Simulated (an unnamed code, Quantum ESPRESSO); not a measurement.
# ZnSe (Stilleite): third-order response

Wanted: vibrational spectra of ZnSe (Stilleite) from linear and non-linear response.

Program: Quantum ESPRESSO 8.0 development, patched. Level of theory: DFT LDA, scalar-relativistic, plane waves, PseudoDojo norm-conserving pseudopotentials. Results are calculated unless marked as measured.

**Measured values to reproduce.**

“Phonon-based partition of (ZnSe-like) semiconductor mixed crystals on approach to their pressure-induced structural transition” (2020, arxiv:2008.07187) quotes from earlier work for ZnSe, zincblende (pure ZnSe, earlier work): Raman mode (TO) about 207 cm⁻¹ [Literature Raman frequency quoted as a normalising parameter in the cross-section model].

### 1. The structure

The structure is cubic, space group F-43m (No. 216). Conventional cell: a = 5.668 Å, b = 5.668 Å, c = 5.668 Å, α = 90.00°, β = 90.00°, γ = 90.00°. Nearest to Zn lie 4 Se at 2.45 Å. Nearest to Se lie 4 Zn at 2.45 Å. Farther neighbours and most contacts between anions are not listed.

### 2. A probe with smearing

A cheap run with smearing and empty bands tells whether the crystal has a gap, which decides between fixed occupations and smearing later on.

File probe.in:

```
&control
   calculation = 'scf'
   prefix = 'x'
   outdir = './tmp'
   pseudo_dir = './pseudo'
   tprnfor = .true.
   tstress = .true.
   verbosity = 'high'
/
&system
   ibrav = 0
   nat = 2
   ntyp = 2
   ecutwfc = 86.0
   occupations = 'smearing'
   smearing = 'gaussian'
   degauss = 0.01
/
&electrons
   conv_thr = 1.0d-07
   mixing_beta = 0.7
   electron_maxstep = 100
/
ATOMIC_SPECIES
 Zn     65.3800  Zn.upf
 Se     78.9710  Se.upf
CELL_PARAMETERS angstrom
    -2.833800000    0.000000000    2.833800000
     0.000000000    2.833800000    2.833800000
    -2.833800000    2.833800000    0.000000000
ATOMIC_POSITIONS crystal
 Zn     0.000000000   0.000000000   0.000000000
 Se     0.250000000   0.250000000   0.250000000
K_POINTS automatic
 6 6 6 0 0 0
```

Started as:

```
OMP_NUM_THREADS=1 mpirun -n 8 pw.x -nk 8 -in probe.in > probe.out
```

Output:

```text
[banners, grids, parts of the stress and lines that vanish by symmetry left out]
Program PWSCF v.8.0dev
     WARNING: in Zn.upf r*V + 2Z of the local potential grows by 2.5E-04 Ry bohr beyond 6 bohr.
     This is noise, and it is removed from  9.08 to  12.95 bohr, as mend_local_tail asks.
[...]
kinetic-energy cutoff     =      86.0000  Ry
     charge density cutoff     =     344.0000  Ry
     scf convergence threshold =      1.0E-07
[...]
Exchange-correlation= SLA-PW-NOGX-NOGC
                           (   1   4   0   0   0   0   0)
[...]
24 Sym. Ops. (no inversion) found
[...]
(     0          1          0      )
                  (     0          0          1      )
[...]
(  0.0000000  1.0000000  0.0000000 )
                  (  0.0000000  0.0000000  1.0000000 )
[...]
(  0.0000000  1.0000000  0.0000000 )
[...]
(    -1          0          1      )
                  (    -1          0          0      )
[...]
(  0.0000000  0.0000000  1.0000000 )
                  (  0.0000000 -1.0000000  0.0000000 )
[...]
number of k points=    16  Gaussian smearing, width (Ry)=  0.0100
[...]
End of self-consistent calculation
[...]
the Fermi energy is     8.5927 ev
!    total energy              =    -660.30250156 Ry
[...]
convergence has been achieved in   7 iterations
[...]
atom    1 type  1   force =    -0.00000000    0.00000000   -0.00000000
     atom    2 type  2   force =     0.00000000    0.00000000   -0.00000000
[...]
Total force =     0.000000     Total SCF correction =     0.000000
[...]
total   stress  (Ry/bohr**3)                   (kbar)     P=      -34.41
[...]
XML data file, charge density, pseudopotentials, collected wavefunctions

   JOB DONE.
```

It took 4.6 s on 8 MPI ranks of Intel Xeon at 2.70GHz, shared host; 35 s of CPU time.

Numbers from this step:

* volume per atom: 22.76 Å³
* pressure: -3.441 GPa
* gap on the k-mesh: 1.028 eV

A gap of 1.0 eV opens on this mesh, so the crystal is taken as an insulator; the start stands at -3.4 GPa.

### 3. Relaxing the cell and atoms

The harmonic expansion starts where the forces on the atoms vanish, and stress shifts the frequencies, so cell and atoms are relaxed with tight thresholds.

File relax.in:

```
&control
   calculation = 'vc-relax'
   prefix = 'x'
   outdir = './tmp'
   pseudo_dir = './pseudo'
   tprnfor = .true.
   tstress = .true.
   forc_conv_thr = 2.0d-05
   etot_conv_thr = 1.0d-07
   nstep = 40
/
&system
   ibrav = 0
   nat = 2
   ntyp = 2
   ecutwfc = 86.0
   occupations = 'fixed'
   nbnd = 20
/
&electrons
   conv_thr = 1.0d-11
   mixing_beta = 0.7
   electron_maxstep = 100
/
&ions
/
&cell
   press_conv_thr = 0.2
/
ATOMIC_SPECIES
 Zn     65.3800  Zn.upf
 Se     78.9710  Se.upf
CELL_PARAMETERS angstrom
    -2.833800000    0.000000000    2.833800000
     0.000000000    2.833800000    2.833800000
    -2.833800000    2.833800000    0.000000000
ATOMIC_POSITIONS crystal
 Zn     0.000000000   0.000000000   0.000000000
 Se     0.250000000   0.250000000   0.250000000
K_POINTS automatic
 10 10 10 0 0 0
```

Started as:

```
OMP_NUM_THREADS=1 mpirun -n 8 pw.x -nk 8 -in relax.in > relax.out
```

Output:

```text
[banners, grids, parts of the stress and lines that vanish by symmetry left out]
[banner, memory and clock lines left out]
Program PWSCF v.8.0dev

[...]
kinetic-energy cutoff     =      86.0000  Ry
     charge density cutoff     =     344.0000  Ry
     scf convergence threshold =      1.0E-11
[...]
energy convergence thresh.=      1.0E-07
     force convergence thresh. =      2.0E-05
     press convergence thresh. =      2.0E-01
     Exchange-correlation= SLA-PW-NOGX-NOGC
                           (   1   4   0   0   0   0   0)
[...]
24 Sym. Ops. (no inversion) found
[...]
number of k points=    47
[...]
End of self-consistent calculation
[...]
highest occupied, lowest unoccupied level (ev):     8.0649    9.0955
!    total energy              =    -660.30301276 Ry
[...]
convergence has been achieved in  10 iterations
[...]
atom    1 type  1   force =    -0.00000000   -0.00000000   -0.00000000
     atom    2 type  2   force =    -0.00000000   -0.00000000    0.00000000
     Total force =     0.000000     Total SCF correction =     0.000000
[...]
total   stress  (Ry/bohr**3)                   (kbar)     P=      -34.38
[...]
number of bfgs steps    =   0
[...]
CELL_PARAMETERS (angstrom)
[...]
ATOMIC_POSITIONS (crystal)
Zn               0.0000000000       -0.0000000000        0.0000000000
Se               0.2500000000        0.2500000000        0.2500000000
[...]
New effective cutoffs (rho, wfc):  346.83   87.01
[...]
End of self-consistent calculation
[...]
highest occupied, lowest unoccupied level (ev):     8.3365    9.4375
!    total energy              =    -660.30408081 Ry
[...]
convergence has been achieved in   6 iterations
[...]
atom    1 type  1   force =     0.00000000    0.00000000    0.00000000
     atom    2 type  2   force =    -0.00000000    0.00000000   -0.00000000
     Total force =     0.000000     Total SCF correction =     0.000000
[...]
total   stress  (Ry/bohr**3)                   (kbar)     P=      -24.16
[...]
number of bfgs steps    =   1
[...]
CELL_PARAMETERS (angstrom)
[...]
ATOMIC_POSITIONS (crystal)
Zn               0.0000000000       -0.0000000000        0.0000000000
Se               0.2500000000        0.2500000000        0.2500000000
[...]
New effective cutoffs (rho, wfc):  353.03   88.56
[...]
End of self-consistent calculation
[...]
highest occupied, lowest unoccupied level (ev):     8.7571    9.9665
!    total energy              =    -660.30493084 Ry
[...]
convergence has been achieved in  10 iterations
[...]
atom    1 type  1   force =    -0.00000000   -0.00000000    0.00000000
     atom    2 type  2   force =     0.00000000    0.00000000    0.00000000
     Total force =     0.000000     Total SCF correction =     0.000000
[...]
total   stress  (Ry/bohr**3)                   (kbar)     P=       -7.02
[...]
number of bfgs steps    =   2
[...]
CELL_PARAMETERS (angstrom)
[...]
ATOMIC_POSITIONS (crystal)
[...]
New effective cutoffs (rho, wfc):  355.55   89.20
[...]
End of self-consistent calculation
[...]
highest occupied, lowest unoccupied level (ev):     8.9299   10.1837
!    total energy              =    -660.30500106 Ry
[...]
convergence has been achieved in   8 iterations
[...]
atom    1 type  1   force =     0.00000000   -0.00000000    0.00000000
     atom    2 type  2   force =     0.00000000    0.00000000   -0.00000000
     Total force =     0.000000     Total SCF correction =     0.000000
[...]
total   stress  (Ry/bohr**3)                   (kbar)     P=        0.49
[...]
number of bfgs steps    =   3
[...]
CELL_PARAMETERS (angstrom)
[...]
ATOMIC_POSITIONS (crystal)
[...]
New effective cutoffs (rho, wfc):  355.39   89.16
[...]
End of self-consistent calculation
[...]
highest occupied, lowest unoccupied level (ev):     8.9187   10.1696
!    total energy              =    -660.30500139 Ry
[...]
convergence has been achieved in   6 iterations
[...]
atom    1 type  1   force =     0.00000000    0.00000000    0.00000000
     atom    2 type  2   force =     0.00000000    0.00000000    0.00000000
     Total force =     0.000000     Total SCF correction =     0.000000
[...]
total   stress  (Ry/bohr**3)                   (kbar)     P=       -0.01
[...]
number of bfgs steps    =   4
[...]
small trust_radius: resetting bfgs history
[...]
CELL_PARAMETERS (angstrom)
[...]
ATOMIC_POSITIONS (crystal)
[...]
New effective cutoffs (rho, wfc):  355.39   89.16
[...]
End of self-consistent calculation
[...]
highest occupied, lowest unoccupied level (ev):     8.9188   10.1696
!    total energy              =    -660.30500139 Ry
[...]
convergence has been achieved in   2 iterations
[...]
atom    1 type  1   force =     0.00000000    0.00000000    0.00000000
     atom    2 type  2   force =     0.00000000    0.00000000    0.00000000
     Total force =     0.000000     Total SCF correction =     0.000000
[...]
total   stress  (Ry/bohr**3)                   (kbar)     P=       -0.01
[...]
bfgs converged in   6 scf cycles and   5 bfgs steps
[...]
End of BFGS Geometry Optimization
     Final enthalpy           =    -660.3050013888 Ry
     File ./tmp/x.bfgs deleted, as requested
[...]
CELL_PARAMETERS (angstrom)
[...]
ATOMIC_POSITIONS (crystal)
Zn               0.0000000000       -0.0000000000       -0.0000000000
Se               0.2500000000        0.2500000000        0.2500000000
[...]
Final scf calculation at the relaxed structure.
[...]
kinetic-energy cutoff     =      86.0000  Ry
     charge density cutoff     =     344.0000  Ry
     scf convergence threshold =      1.0E-13
[...]
press convergence thresh. =      2.0E-01
     Exchange-correlation= SLA-PW-NOGX-NOGC
                           (   1   4   0   0   0   0   0)
[...]
24 Sym. Ops. (no inversion) found
[...]
number of k points=    47
[...]
End of self-consistent calculation
[...]
highest occupied, lowest unoccupied level (ev):     8.9188   10.1697
!    total energy              =    -660.30499322 Ry
[...]
convergence has been achieved in  11 iterations
[...]
atom    1 type  1   force =     0.00000000    0.00000000   -0.00000000
     atom    2 type  2   force =     0.00000000    0.00000000    0.00000000
     Total force =     0.000000     Total SCF correction =     0.000000
[...]
total   stress  (Ry/bohr**3)                   (kbar)     P=       -0.01
[...]
XML data file, charge density, pseudopotentials, collected wavefunctions
```

Elapsed: 66 s, on 8 MPI ranks.

The steps of the relaxation:

| step | energy less that of the first step (eV) | largest force (eV/Å) | pressure (GPa) | volume (Å³) |
| --- | --- | --- | --- | --- |
| 1 | 0.0000 | 0.0000 | -3.44 | 45.51 |
| 2 | -0.0145 | 0.0000 | -2.42 | 44.72 |
| 3 | -0.0261 | 0.0000 | -0.70 | 43.55 |
| 4 | -0.0271 | 0.0000 | 0.05 | 43.08 |
| 5 | -0.0271 | 0.0000 | 0.00 | 43.11 |
| 6 | -0.0271 | 0.0000 | 0.00 | 43.11 |
| 7 | -0.0269 | 0.0000 | 0.00 | 43.11 |

| conventional cell, symmetrised | before | after | change |
| --- | --- | --- | --- |
| a (Å) | 5.668 | 5.566 | -1.8 % |
| b (Å) | 5.668 | 5.566 | -1.8 % |
| c (Å) | 5.668 | 5.566 | -1.8 % |
| volume (Å³/atom) | 22.76 | 21.56 | -5.3 % |

Final coordinates:

```
Zn Se
1.0
    -2.78310    0.00000    2.78310
     0.00000    2.78310    2.78310
    -2.78310    2.78310    0.00000
Zn Se
1 1
Direct
  0.00000 0.00000 0.00000
  0.25000 0.25000 0.25000
```

The last row of the table of steps is pw.x's closing run on a basis chosen anew for the final cell, so its energy can jump.

This step gave:

| Quantity | Value |
| --- | --- |
| volume per atom | 21.56 Å³ |
| pressure | -0.001 GPa |
| gap on the k-mesh | 1.251 eV |

The volume changes by -5.3 % from the cell with which this run began.

### 4. Self-consistent run for the response

Perturbation theory inherits every error of the wavefunctions, so the threshold is set near the limit of the arithmetic. With a gap, occupations are fixed, which also allows the response to an electric field.

File scf.in:

```
&control
   calculation = 'scf'
   prefix = 'x'
   outdir = './tmp'
   pseudo_dir = './pseudo'
   tprnfor = .true.
   tstress = .true.
/
&system
   ibrav = 0
   nat = 2
   ntyp = 2
   ecutwfc = 86.0
   occupations = 'fixed'
   nbnd = 20
/
&electrons
   conv_thr = 1.0d-12
   mixing_beta = 0.7
   electron_maxstep = 100
/
ATOMIC_SPECIES
 Zn     65.3800  Zn.upf
 Se     78.9710  Se.upf
CELL_PARAMETERS angstrom
    -2.783104566    0.000000000    2.783104566
     0.000000000    2.783104566    2.783104566
    -2.783104566    2.783104566    0.000000000
ATOMIC_POSITIONS crystal
 Zn     0.000000000   0.000000000   0.000000000
 Se     0.250000000   0.250000000   0.250000000
K_POINTS automatic
 12 12 12 0 0 0
```

Started as:

```
OMP_NUM_THREADS=1 mpirun -n 8 pw.x -nk 8 -in scf.in > scf.out
```

Output:

```text
[banners, grids, parts of the stress and lines that vanish by symmetry left out]
[banner, memory and clock lines left out]
Program PWSCF v.8.0dev

[...]
kinetic-energy cutoff     =      86.0000  Ry
     charge density cutoff     =     344.0000  Ry
     scf convergence threshold =      1.0E-12
[...]
Exchange-correlation= SLA-PW-NOGX-NOGC
                           (   1   4   0   0   0   0   0)
[...]
24 Sym. Ops. (no inversion) found
[...]
number of k points=    72
[...]
End of self-consistent calculation
[...]
highest occupied, lowest unoccupied level (ev):     8.9186   10.1696
!    total energy              =    -660.30500395 Ry
[...]
convergence has been achieved in  11 iterations
[...]
atom    1 type  1   force =     0.00000000   -0.00000000   -0.00000000
     atom    2 type  2   force =     0.00000000    0.00000000    0.00000000
     Total force =     0.000000     Total SCF correction =     0.000000
[...]
total   stress  (Ry/bohr**3)                   (kbar)     P=       -0.00
[...]
XML data file, charge density, pseudopotentials, collected wavefunctions
```

The job ended after 24 s (8 MPI ranks).

This step gave:

```
pressure : 0 GPa
```

The cell stands at 0 GPa, close enough for phonons.

(Continued in part 2 of 3.)

[Host names and launcher messages were left out of these logs when they were recorded.]

[Logs are printed without paths, hosts, clocks, repeated set-up lines and the standing remarks that a program may print on its own settings, such as how far it seeks lower states.]

[Hosts, paths, dates, database ids (printed as entryN), source tags and the programs' standing remarks are cut or masked in the printed files.]
